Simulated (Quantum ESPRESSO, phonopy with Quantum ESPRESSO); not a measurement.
## Grüneisen parameters and expansion of AgBr (Fm-3m)

Wanted: mode Grüneisen parameters of AgBr and a free-energy fit over volumes.

Measurements to reproduce:
- volume expansion coefficient 102.3 1e-6/K near room temperature (given in “Descriptors for thermal expansion in solids”, 2017, arXiv:1701.03966)

Calculated with Quantum ESPRESSO 7.5; DFT LDA, scalar-relativistic, plane waves, GBRV ultrasoft pseudopotentials.

Report form: the programs' logs are mostly left out.

The database entry behind the starting cell differs from later determinations by our own check (about 0.6 % short of the room-temperature cell), so it need not match the best structure at ambient conditions.

## (1) The structure

The structure is cubic, space group Fm-3m (No. 225). Conventional cell: a = 5.740 Å, b = 5.740 Å, c = 5.740 Å, α = 90.00°, β = 90.00°, γ = 90.00°. Nearest to Ag lie 6 Br at 2.87 Å. Br has 6 Ag at 2.87 Å nearest. Farther neighbours and most contacts between anions are not listed.

## (2) Probe on a coarse mesh

Before spending time, one coarse run tells the gap and the pressure of the starting cell.

The input, probe.in:

```
 &control
    calculation='scf',
    prefix='x',
    outdir='./tmp',
    pseudo_dir='./pseudo',
    tprnfor=.true.,
    tstress=.true.,
    verbosity='high',
 /
 &system
    ibrav=0,
    nat=2,
    ntyp=2,
    ecutwfc=40.0,
    ecutrho=240.0,
    occupations='smearing',
    smearing='gaussian',
    degauss=0.01,
 /
 &electrons
    conv_thr=1.0d-07,
    mixing_beta=0.7,
    electron_maxstep=100,
 /
ATOMIC_SPECIES
 Ag    107.8682  Ag.upf
 Br     79.9040  Br.upf
CELL_PARAMETERS angstrom
     0.000000000    2.870150000    2.870150000
     2.870150000    0.000000000    2.870150000
     2.870150000    2.870150000    0.000000000
ATOMIC_POSITIONS crystal
 Ag     0.000000000   0.000000000   0.000000000
 Br     0.500000000   0.500000000   0.500000000
K_POINTS automatic
 6 6 6 0 0 0
```

On the command line:

```
$ OMP_NUM_THREADS=1 mpirun -n 8 pw.x -nk 8 -in probe.in > probe.out
```

Run time: 2.9 s. Hardware: 8 MPI ranks of AMD EPYC 7B13 (Zen 3), shared host.

Numbers from this step:

| Item | Value |
| --- | --- |
| volume per atom | 23.64 Å³ |
| pressure | -4.859 GPa |
| gap on the k-mesh | 0.3671 eV |

The start is under -4.9 GPa at this level and looks like an insulator or semiconductor on this mesh.

## (3) Relaxation

Phonons are second derivatives about a minimum, so cell and atoms are relaxed first, inside the symmetry of the start.

The input, relax.in:

```
 &control
    calculation='vc-relax',
    prefix='x',
    outdir='./tmp',
    pseudo_dir='./pseudo',
    tprnfor=.true.,
    tstress=.true.,
    forc_conv_thr=2.0d-05,
    etot_conv_thr=1.0d-07,
    nstep=40,
 /
 &system
    ibrav=0,
    nat=2,
    ntyp=2,
    ecutwfc=40.0,
    ecutrho=240.0,
    occupations='fixed',
    nbnd=15,
 /
 &electrons
    conv_thr=1.0d-11,
    mixing_beta=0.7,
    electron_maxstep=100,
 /
 &ions
 /
 &cell
    press_conv_thr=0.1,
 /
ATOMIC_SPECIES
 Ag    107.8682  Ag.upf
 Br     79.9040  Br.upf
CELL_PARAMETERS angstrom
     0.000000000    2.870150000    2.870150000
     2.870150000    0.000000000    2.870150000
     2.870150000    2.870150000    0.000000000
ATOMIC_POSITIONS crystal
 Ag     0.000000000   0.000000000   0.000000000
 Br     0.500000000   0.500000000   0.500000000
K_POINTS automatic
 10 10 10 0 0 0
```

On the command line:

```
$ OMP_NUM_THREADS=1 mpirun -n 8 pw.x -nk 8 -in relax.in > relax.out
```

Run time: 14 s. Hardware: 8 MPI ranks; 1.8 min of CPU time.

Relaxation path:

```csv
step,energy less that of the first step (eV),largest force (eV/Å),volume (Å³)
1,0.0000,0.0000,47.29
2,-0.0309,0.0000,46.13
3,-0.0609,0.0000,44.44
4,-0.0682,0.0000,42.92
5,-0.0685,0.0000,43.17
6,-0.0685,0.0000,43.15
7,-0.0499,0.0000,43.15
```

```csv
"conventional cell, symmetrised",before,after,change
a (Å),5.740,5.568,-3.0 %
b (Å),5.740,5.568,-3.0 %
c (Å),5.740,5.568,-3.0 %
volume (Å³/atom),23.64,21.58,-8.7 %
```

The relaxed structure:

```xyz
2
Lattice="0.0000 2.7839 2.7839 2.7839 0.0000 2.7839 2.7839 2.7839 0.0000" Properties=species:S:1:pos:R:3 pbc="T T T"
Ag    0.0000    0.0000    0.0000
Br    2.7839    2.7839    2.7839
```

Numbers from this step:

* volume per atom: 21.58 Å³
* pressure: -0.03500 GPa
* gap on the k-mesh: 0.3752 eV

After the last step pw.x solved the final cell once more on a basis chosen for it, which moves the energy without moving the atoms.

## (4) Self-consistent run

A tight ground state at this cell gives the energy of this member; its pressure is the stress at this cutoff, which can carry an offset from the finite basis.

The input, scf.in:

```
 &control
    calculation='scf',
    prefix='x',
    outdir='./tmp',
    pseudo_dir='./pseudo',
    tprnfor=.true.,
    tstress=.true.,
 /
 &system
    ibrav=0,
    nat=2,
    ntyp=2,
    ecutwfc=40.0,
    ecutrho=240.0,
    occupations='fixed',
    nbnd=15,
 /
 &electrons
    conv_thr=1.0d-12,
    mixing_beta=0.7,
    electron_maxstep=100,
 /
ATOMIC_SPECIES
 Ag    107.8682  Ag.upf
 Br     79.9040  Br.upf
CELL_PARAMETERS angstrom
     0.000000000    2.783922981    2.783922981
     2.783922981    0.000000000    2.783922981
     2.783922981    2.783922981    0.000000000
ATOMIC_POSITIONS crystal
 Ag     0.000000000   0.000000000   0.000000000
 Br     0.500000000   0.500000000   0.500000000
K_POINTS automatic
 10 10 10 0 0 0
```

On the command line:

```
$ OMP_NUM_THREADS=1 mpirun -n 8 pw.x -nk 8 -in scf.in > scf.out
```

Elapsed: 3.6 s, on 8 MPI ranks.

On a basis chosen for the relaxed cell the pressure is -0.035 GPa, small enough for phonons.

## (5) Born charges and dielectric tensor

In a polar crystal the Born charges and ε∞ give the long-range dipole term that a finite supercell misses. They are those of this k-mesh and were not tested on a denser one; where the gap is small they converge slowly, and the LO modes with them.

The input, ph.in:

```
phonons
 &inputph
    prefix='x',
    outdir='./tmp',
    fildyn='x.dyn',
    tr2_ph=1.0d-18,
    epsil=.true.,
 /
0.000000000 0.000000000 0.000000000
```

scf.in is that of step 4.

On the command line:

```
$ OMP_NUM_THREADS=1 mpirun -n 8 ph.x -nk 8 -in ph.in > ph.out
```

Run time: 52 s. Hardware: 8 MPI ranks; 7 min of CPU time.

This step gave:

```
Γ frequencies : -7.3, -7.3, -7.3, 101.3, 101.3, 101.3 cm⁻¹ (negative: imaginary)
Γ symmetry    : T_1u G_15 G_4- I, T_1u G_15 G_4- I, T_1u G_15 G_4- I, T_1u G_15 G_4- I, T_1u G_15 G_4- I, T_1u G_15 G_4- I
```

ε∞:

```
6.96 0.00 0.00
0.00 6.96 0.00
0.00 0.00 6.96
```

Born charge (rows field, columns displacement), before the sum rule (e), principal values of the symmetric part by kind of site:

```csv
atom,atoms with these values,low,middle,high,mean
Ag1,1,1.50,1.50,1.50,1.50
Br2,1,-1.50,-1.50,-1.50,-1.50
```

In full for Ag1:

```
1.50 0.00 0.00
0.00 1.50 0.00
0.00 0.00 1.50
```

The Born charges sum to zero within 0.0018 e; the rest is removed before use. Acoustic frequencies in this log differ from zero by the error of the sum rule, which ph.x does not impose.

## (6) Forces on a displaced cell

One atom (for the harmonic constants) or a pair of atoms (for the cubic ones) is moved by a few hundredths of an ångström; the forces on all atoms give a column of force constants. The threshold is tight because the forces are small.

System of this step: AgBr. It takes space group Imm2 (No. 44, orthorhombic). The conventional cell has a = 7.874 Å, b = 11.136 Å, c = 7.874 Å, α = 90.00°, β = 90.00°, γ = 90.00°. Nearest to Ag lie 6 Br at 2.77 to 2.80 Å. Nearest to Ag lie 6 Br at 2.78 Å. Nearest to Br lie 6 Ag at 2.78 Å. Farther neighbours and most contacts between anions are not listed.

The input, disp-00001.in:

```
 &control
    calculation='scf',
    prefix='x',
    outdir='./tmp',
    pseudo_dir='./pseudo',
    tprnfor=.true.,
    disk_io='none',
 /
 &system
    ibrav=0,
    nat=16,
    ntyp=2,
    ecutwfc=40.0,
    ecutrho=240.0,
    occupations='fixed',
    nbnd=106,
 /
 &electrons
    conv_thr=1.0d-11,
    mixing_beta=0.7,
    electron_maxstep=100,
 /
ATOMIC_SPECIES
 Ag    107.8682  Ag.upf
 Br     79.9040  Br.upf
CELL_PARAMETERS angstrom
     0.000000000    5.567845962    5.567845962
     5.567845962    0.000000000    5.567845962
     5.567845962    5.567845962    0.000000000
ATOMIC_POSITIONS crystal
 Ag     0.002539965   0.000000000   0.000000000
 Ag     0.500000000   0.000000000   0.000000000
 Ag     0.000000000   0.500000000   0.000000000
 Ag     0.500000000   0.500000000   0.000000000
 Ag     0.000000000   0.000000000   0.500000000
 Ag     0.500000000   0.000000000   0.500000000
 Ag     0.000000000   0.500000000   0.500000000
 Ag     0.500000000   0.500000000   0.500000000
 Br     0.250000000   0.250000000   0.250000000
 Br     0.750000000   0.250000000   0.250000000
 Br     0.250000000   0.750000000   0.250000000
 Br     0.750000000   0.750000000   0.250000000
 Br     0.250000000   0.250000000   0.750000000
 Br     0.750000000   0.250000000   0.750000000
 Br     0.250000000   0.750000000   0.750000000
 Br     0.750000000   0.750000000   0.750000000
K_POINTS automatic
 4 4 4 0 0 0
```

On the command line:

```
$ OMP_NUM_THREADS=1 mpirun -n 4 pw.x -nk 4 -in disp-00001.in > disp-00001.out
```

Elapsed: 2.2 min, on 4 MPI ranks; 8.9 min of CPU time.

Numbers from this step:

* gap on the k-mesh: 0.3751 eV

At this level the gap is 0.38 eV on the k-mesh of the self-consistent run, which can miss the band edges.

## (7) Forces on a displaced cell

disp-00002.in, as its differences from disp-00001.in of step 6:

```diff
@@ -30,3 +30,3 @@
 ATOMIC_POSITIONS crystal
- Ag     0.002539965   0.000000000   0.000000000
+ Ag     0.000000000   0.000000000   0.000000000
  Ag     0.500000000   0.000000000   0.000000000
@@ -38,3 +38,3 @@
  Ag     0.500000000   0.500000000   0.500000000
- Br     0.250000000   0.250000000   0.250000000
+ Br     0.252539965   0.250000000   0.250000000
  Br     0.750000000   0.250000000   0.250000000
```

On the command line:

```
$ OMP_NUM_THREADS=1 mpirun -n 4 pw.x -nk 4 -in disp-00002.in > disp-00002.out
```

Run time: 2.2 min. Hardware: 4 MPI ranks; 9 min of CPU time.

## (8) Phonons, V/V0 1

This step: DFT LDA, scalar-relativistic, plane waves, GBRV ultrasoft pseudopotentials (phonopy with Quantum ESPRESSO 4.10.0 / 7.5).

Run time: 2.2 min. Hardware: 8 threads.

Numbers from this step:

- point group: m-3m
- highest frequency: 151.7 cm⁻¹
- Debye temperature from the second moment: 172 K
- lowest frequency on the path: 0 cm⁻¹
- zero-point energy: 0.0313 eV/cell
- Γ frequencies: 0, 0, 0, 101.6, 101.6, 101.6 cm⁻¹ (negative: imaginary)

Phonopy, LO-TO term from ph.x's tensors. Phonon branches along the path, in cm⁻¹:

```csv
point,branch 1,branch 2,branch 3,branch 4,branch 5,branch 6
Γ,0,0,0,102,102,136
halfway,20,20,89,112,112,116
X,30,30,50,127,127,152
halfway,32,44,48,123,128,149
U,35,45,68,111,130,142
jump to K,35,45,68,111,130,142
halfway,20,52,74,87,114,131
Γ,0,0,0,102,102,136
halfway,32,32,75,90,90,141
L,48,48,76,76,107,146
halfway,43,46,85,91,117,141
W,41,41,79,103,137,137
halfway,33,47,54,118,129,147
X,30,30,50,127,127,152
```

Harmonic. Thermo, by row:

```csv
T (K),F_vib (meV/atom),S (J/mol-atom/K),C_V (J/mol-atom/K)
0,15.65,0,0
50,13.18,12.15,15.6
100,3.26,25.33,21.71
150,-12.38,34.51,23.39
200,-32.11,41.34,24.05
250,-54.98,46.75,24.36
300,-80.4,51.21,24.54
350,-107.9,55,24.64
400,-137.3,58.29,24.71
450,-168.3,61.2,24.76
500,-200.7,63.82,24.79
550,-234.4,66.18,24.82
600,-269.2,68.34,24.84
650,-305.2,70.33,24.85
700,-342.1,72.17,24.86
750,-380,73.89,24.87
800,-418.7,75.49,24.88
850,-458.2,77,24.89
900,-498.5,78.42,24.89
950,-539.5,79.77,24.9
1000,-581.1,81.05,24.9
```

Phonopy on the run's constants, 17x17x17 mesh, Gaussian sigma 2.0 cm⁻¹. The modes by wavenumber; read off at these points; values in 1/cm⁻¹/cell:

```csv
wavenumber (cm⁻¹),Ag,Br
-10.0,0,0
-5.0,5.5e-6,0
0.0,1.4e-4,1.1e-4
5.0,8.6e-4,6.7e-4
10.0,0.00286,0.00228
15.0,0.00563,0.00462
20.0,0.00914,0.00754
25.0,0.0153,0.0121
30.0,0.0309,0.0215
33.1,0.0377,0.0259
35.0,0.0366,0.0258
40.0,0.0348,0.0280
45.0,0.0328,0.0287
50.0,0.0293,0.0317
51.9,0.0258,0.0319
55.0,0.0213,0.0290
60.0,0.0107,0.00852
65.0,0.0171,0.00484
70.0,0.0259,0.00490
74.0,0.0418,0.00825
75.0,0.0415,0.00867
80.0,0.0358,0.00893
85.0,0.0309,0.00969
90.0,0.0201,0.0104
95.0,0.0300,0.0165
96.1,0.0307,0.0180
100.0,0.0275,0.0237
105.0,0.0293,0.0255
110.0,0.0229,0.0239
115.0,0.0179,0.0236
120.0,0.0142,0.0235
125.0,0.0135,0.0286
130.0,0.0127,0.0407
135.0,0.0117,0.0458
140.0,0.0126,0.0652
145.0,0.00499,0.0308
150.0,0.00123,0.00449
155.0,4.5e-5,1.6e-4
160.0,0,0
```

No LO-TO term. Modes at Γ, with each element's share of the kinetic energy:

```csv
mode,frequency (cm⁻¹),symmetry,Ag %,Br %
1,0.0,T1u,57,43
2,0.0,T1u,57,43
3,0.0,T1u,57,43
4,101.6,T1u,43,57
5,101.6,T1u,43,57
6,101.6,T1u,43,57
```

Displacements in mode 6 (101.6 cm⁻¹), the largest set to 1:
```
Ag1  0.00  0.07 -0.74
Br2  0.00 -0.09  1.00
```

No mode is imaginary beyond numerical noise along the path.

The time given is that of the 2 pw.x runs on displaced cells behind this step.

## (9) Ground state at this cell, V/V0 1.02

This step: DFT LDA, scalar-relativistic, plane waves, GBRV ultrasoft pseudopotentials (Quantum ESPRESSO 7.5).

System of this step: AgBr. Symmetry: Fm-3m, No. 225, cubic system. Conventional cell: a = 5.605 Å, b = 5.605 Å, c = 5.605 Å, α = 90.00°, β = 90.00°, γ = 90.00°. Ag has 6 Br at 2.80 Å nearest. Nearest to Br lie 6 Ag at 2.80 Å. Farther neighbours and most contacts between anions are not listed.

Changes to scf.in since step 5:

```diff
@@ -26,5 +26,5 @@
 CELL_PARAMETERS angstrom
-     0.000000000    2.783922981    2.783922981
-     2.783922981    0.000000000    2.783922981
-     2.783922981    2.783922981    0.000000000
+     0.000000000    2.802360094    2.802360094
+     2.802360094    0.000000000    2.802360094
+     2.802360094    2.802360094    0.000000000
 ATOMIC_POSITIONS crystal
```

On the command line:

```
$ OMP_NUM_THREADS=1 mpirun -n 8 pw.x -nk 8 -in scf.in > scf.out
```

Elapsed: 4 s, on 8 MPI ranks; 30 s of CPU time.

At this level the gap is 0.37 eV on the k-mesh of the self-consistent run, which can miss the band edges.

## (10) Zone-centre response

ph.in is that of step 5.

scf.in is that of step 9.

On the command line:

```
$ OMP_NUM_THREADS=1 mpirun -n 8 ph.x -nk 8 -in ph.in > ph.out
```

It took 59 s on 8 MPI ranks; 7.8 min of CPU time.

ε∞:

```
6.87 0.00 0.00
0.00 6.87 0.00
0.00 0.00 6.87
```

The Born charges sum to zero within 0.0014 e; the rest is removed before use. Acoustic frequencies in this log differ from zero by the error of the sum rule, which ph.x does not impose.

## (11) Forces on a displaced cell

System of this step: AgBr. It takes space group Imm2 (No. 44, orthorhombic). Conventional cell: a = 7.926 Å, b = 11.209 Å, c = 7.926 Å, α = 90.00°, β = 90.00°, γ = 90.00°. Nearest to Ag lie 6 Br at 2.79 to 2.82 Å. Ag has 6 Br at 2.80 Å nearest. Nearest to Ag lie 6 Br at 2.80 Å. Br has 6 Ag at 2.80 Å nearest. Farther neighbours and most contacts between anions are not listed.

Changes to disp-00001.in since step 6:

```diff
@@ -26,7 +26,7 @@
 CELL_PARAMETERS angstrom
-     0.000000000    5.567845962    5.567845962
-     5.567845962    0.000000000    5.567845962
-     5.567845962    5.567845962    0.000000000
+     0.000000000    5.604720189    5.604720189
+     5.604720189    0.000000000    5.604720189
+     5.604720189    5.604720189    0.000000000
 ATOMIC_POSITIONS crystal
- Ag     0.002539965   0.000000000   0.000000000
+ Ag     0.002523255   0.000000000   0.000000000
  Ag     0.500000000   0.000000000   0.000000000
```

On the command line:

```
$ OMP_NUM_THREADS=1 mpirun -n 4 pw.x -nk 4 -in disp-00001.in > disp-00001.out
```

Elapsed: 2.8 min, on 4 MPI ranks.

## (12) Phonons, V/V0 1.02

This step: DFT LDA, scalar-relativistic, plane waves, GBRV ultrasoft pseudopotentials (phonopy with Quantum ESPRESSO 4.10.0 / 7.5).

Elapsed: 2.8 min, on 8 threads; 22 min of CPU time.

Phonopy, LO-TO term from ph.x's tensors. The phonon branches at the labelled points (cm⁻¹):

```csv
point,branch 1,branch 2,branch 3,branch 4,branch 5,branch 6
Γ,0,0,0,94,94,130
halfway,21,21,85,105,105,111
X,32,32,50,119,119,144
halfway,32,44,49,115,120,141
U,34,46,66,103,122,134
jump to K,34,46,66,103,122,134
halfway,22,46,68,83,106,126
Γ,0,0,0,94,94,130
halfway,29,29,72,83,83,135
L,40,40,71,71,103,140
halfway,40,45,81,85,109,135
W,42,42,74,97,129,129
halfway,35,48,52,111,121,139
X,32,32,50,119,119,144
```

No mode is imaginary beyond numerical noise along the path. The highest zone-centre mode (no LO–TO term) moved by -7.4 % for a volume change of +2.0 %.

The time given is that of the 2 pw.x runs on displaced cells behind this step.

## (13) Self-consistent run, V/V0 0.98

This step: DFT LDA, scalar-relativistic, plane waves, GBRV ultrasoft pseudopotentials (Quantum ESPRESSO 7.5).

System of this step: AgBr. It takes space group Fm-3m (No. 225, cubic). The conventional cell has a = 5.530 Å, b = 5.530 Å, c = 5.530 Å, α = 90.00°, β = 90.00°, γ = 90.00°. Nearest to Ag lie 6 Br at 2.77 Å. Nearest to Br lie 6 Ag at 2.77 Å. Farther neighbours and most contacts between anions are not listed.

Changes to scf.in since step 10:

```diff
@@ -26,5 +26,5 @@
 CELL_PARAMETERS angstrom
-     0.000000000    2.802360094    2.802360094
-     2.802360094    0.000000000    2.802360094
-     2.802360094    2.802360094    0.000000000
+     0.000000000    2.765238371    2.765238371
+     2.765238371    0.000000000    2.765238371
+     2.765238371    2.765238371    0.000000000
 ATOMIC_POSITIONS crystal
```

On the command line:

```
$ OMP_NUM_THREADS=1 mpirun -n 8 pw.x -nk 8 -in scf.in > scf.out
```

Wall time 3.4 s (8 MPI ranks); 25 s of CPU time.

The run ends at a pressure of 1.38 GPa.

## (14) Zone-centre response

ph.in is that of step 10.

scf.in is that of step 13.

On the command line:

```
$ OMP_NUM_THREADS=1 mpirun -n 8 ph.x -nk 8 -in ph.in > ph.out
```

Wall time 52 s (8 MPI ranks); 6.9 min of CPU time.

The Born charges sum to zero within 0.0020 e; the rest is removed before use. Acoustic frequencies in this log differ from zero by the error of the sum rule, which ph.x does not impose.

## (15) A displaced supercell

System of this step: AgBr. Symmetry: Imm2, No. 44, orthorhombic system. The conventional cell has a = 7.821 Å, b = 11.061 Å, c = 7.821 Å, α = 90.00°, β = 90.00°, γ = 90.00°. Nearest to Ag lie 6 Br at 2.75 to 2.78 Å. Ag has 6 Br at 2.77 Å nearest. Nearest to Ag lie 6 Br at 2.77 Å. Br has 6 Ag at 2.77 Å nearest. Farther neighbours and most contacts between anions are not listed.

Changes to disp-00001.in since step 11:

```diff
@@ -26,7 +26,7 @@
 CELL_PARAMETERS angstrom
-     0.000000000    5.604720189    5.604720189
-     5.604720189    0.000000000    5.604720189
-     5.604720189    5.604720189    0.000000000
+     0.000000000    5.530476742    5.530476742
+     5.530476742    0.000000000    5.530476742
+     5.530476742    5.530476742    0.000000000
 ATOMIC_POSITIONS crystal
- Ag     0.002523255   0.000000000   0.000000000
+ Ag     0.002557128   0.000000000   0.000000000
  Ag     0.500000000   0.000000000   0.000000000
```

On the command line:

```
$ OMP_NUM_THREADS=1 mpirun -n 4 pw.x -nk 4 -in disp-00001.in > disp-00001.out
```

Run time: 2.2 min. Hardware: 4 MPI ranks.

## (16) Phonons, V/V0 0.98

This step: DFT LDA, scalar-relativistic, plane waves, GBRV ultrasoft pseudopotentials (phonopy with Quantum ESPRESSO 4.10.0 / 7.5).

Run time: 2.2 min. Hardware: 8 threads; 18 min of CPU time.

No mode is imaginary beyond numerical noise along the path. The highest zone-centre mode (no LO–TO term) moved by +7.5 % for a volume change of -2.0 %.

The time given is that of the 2 pw.x runs on displaced cells behind this step.

## (17) Ground state at this cell, V/V0 1.04

This step: DFT LDA, scalar-relativistic, plane waves, GBRV ultrasoft pseudopotentials (Quantum ESPRESSO 7.5).

System of this step: AgBr. It takes space group Fm-3m (No. 225, cubic). The conventional cell has a = 5.641 Å, b = 5.641 Å, c = 5.641 Å, α = 90.00°, β = 90.00°, γ = 90.00°. Nearest to Ag lie 6 Br at 2.82 Å. Br has 6 Ag at 2.82 Å nearest. Farther neighbours and most contacts between anions are not listed.

Changes to scf.in since step 14:

```diff
@@ -26,5 +26,5 @@
 CELL_PARAMETERS angstrom
-     0.000000000    2.765238371    2.765238371
-     2.765238371    0.000000000    2.765238371
-     2.765238371    2.765238371    0.000000000
+     0.000000000    2.820557748    2.820557748
+     2.820557748    0.000000000    2.820557748
+     2.820557748    2.820557748    0.000000000
 ATOMIC_POSITIONS crystal
```

On the command line:

```
$ OMP_NUM_THREADS=1 mpirun -n 8 pw.x -nk 8 -in scf.in > scf.out
```

It took 3.7 s on 8 MPI ranks; 27 s of CPU time.

The run ends at a pressure of -2.39 GPa.

## (18) Born charges and dielectric tensor

ph.in is that of step 14.

scf.in is that of step 17.

On the command line:

```
$ OMP_NUM_THREADS=1 mpirun -n 8 ph.x -nk 8 -in ph.in > ph.out
```

Run time: 59 s. Hardware: 8 MPI ranks.

The Born charges sum to zero within 0.0013 e; the rest is removed before use. Acoustic frequencies in this log differ from zero by the error of the sum rule, which ph.x does not impose.

(Part 1 of 2 ends here.)

[Logs are printed without paths, hosts, clocks, repeated set-up lines and the standing remarks that a program may print on its own settings, such as how far it seeks lower states.]

[Hosts, paths, dates, database ids (printed as entryN), source tags and the programs' standing remarks are cut or masked in the printed files.]

[A step with changed settings may run another functional than the one named; its input shows which.]

[Of the runs on displaced cells, only some may be shown.]
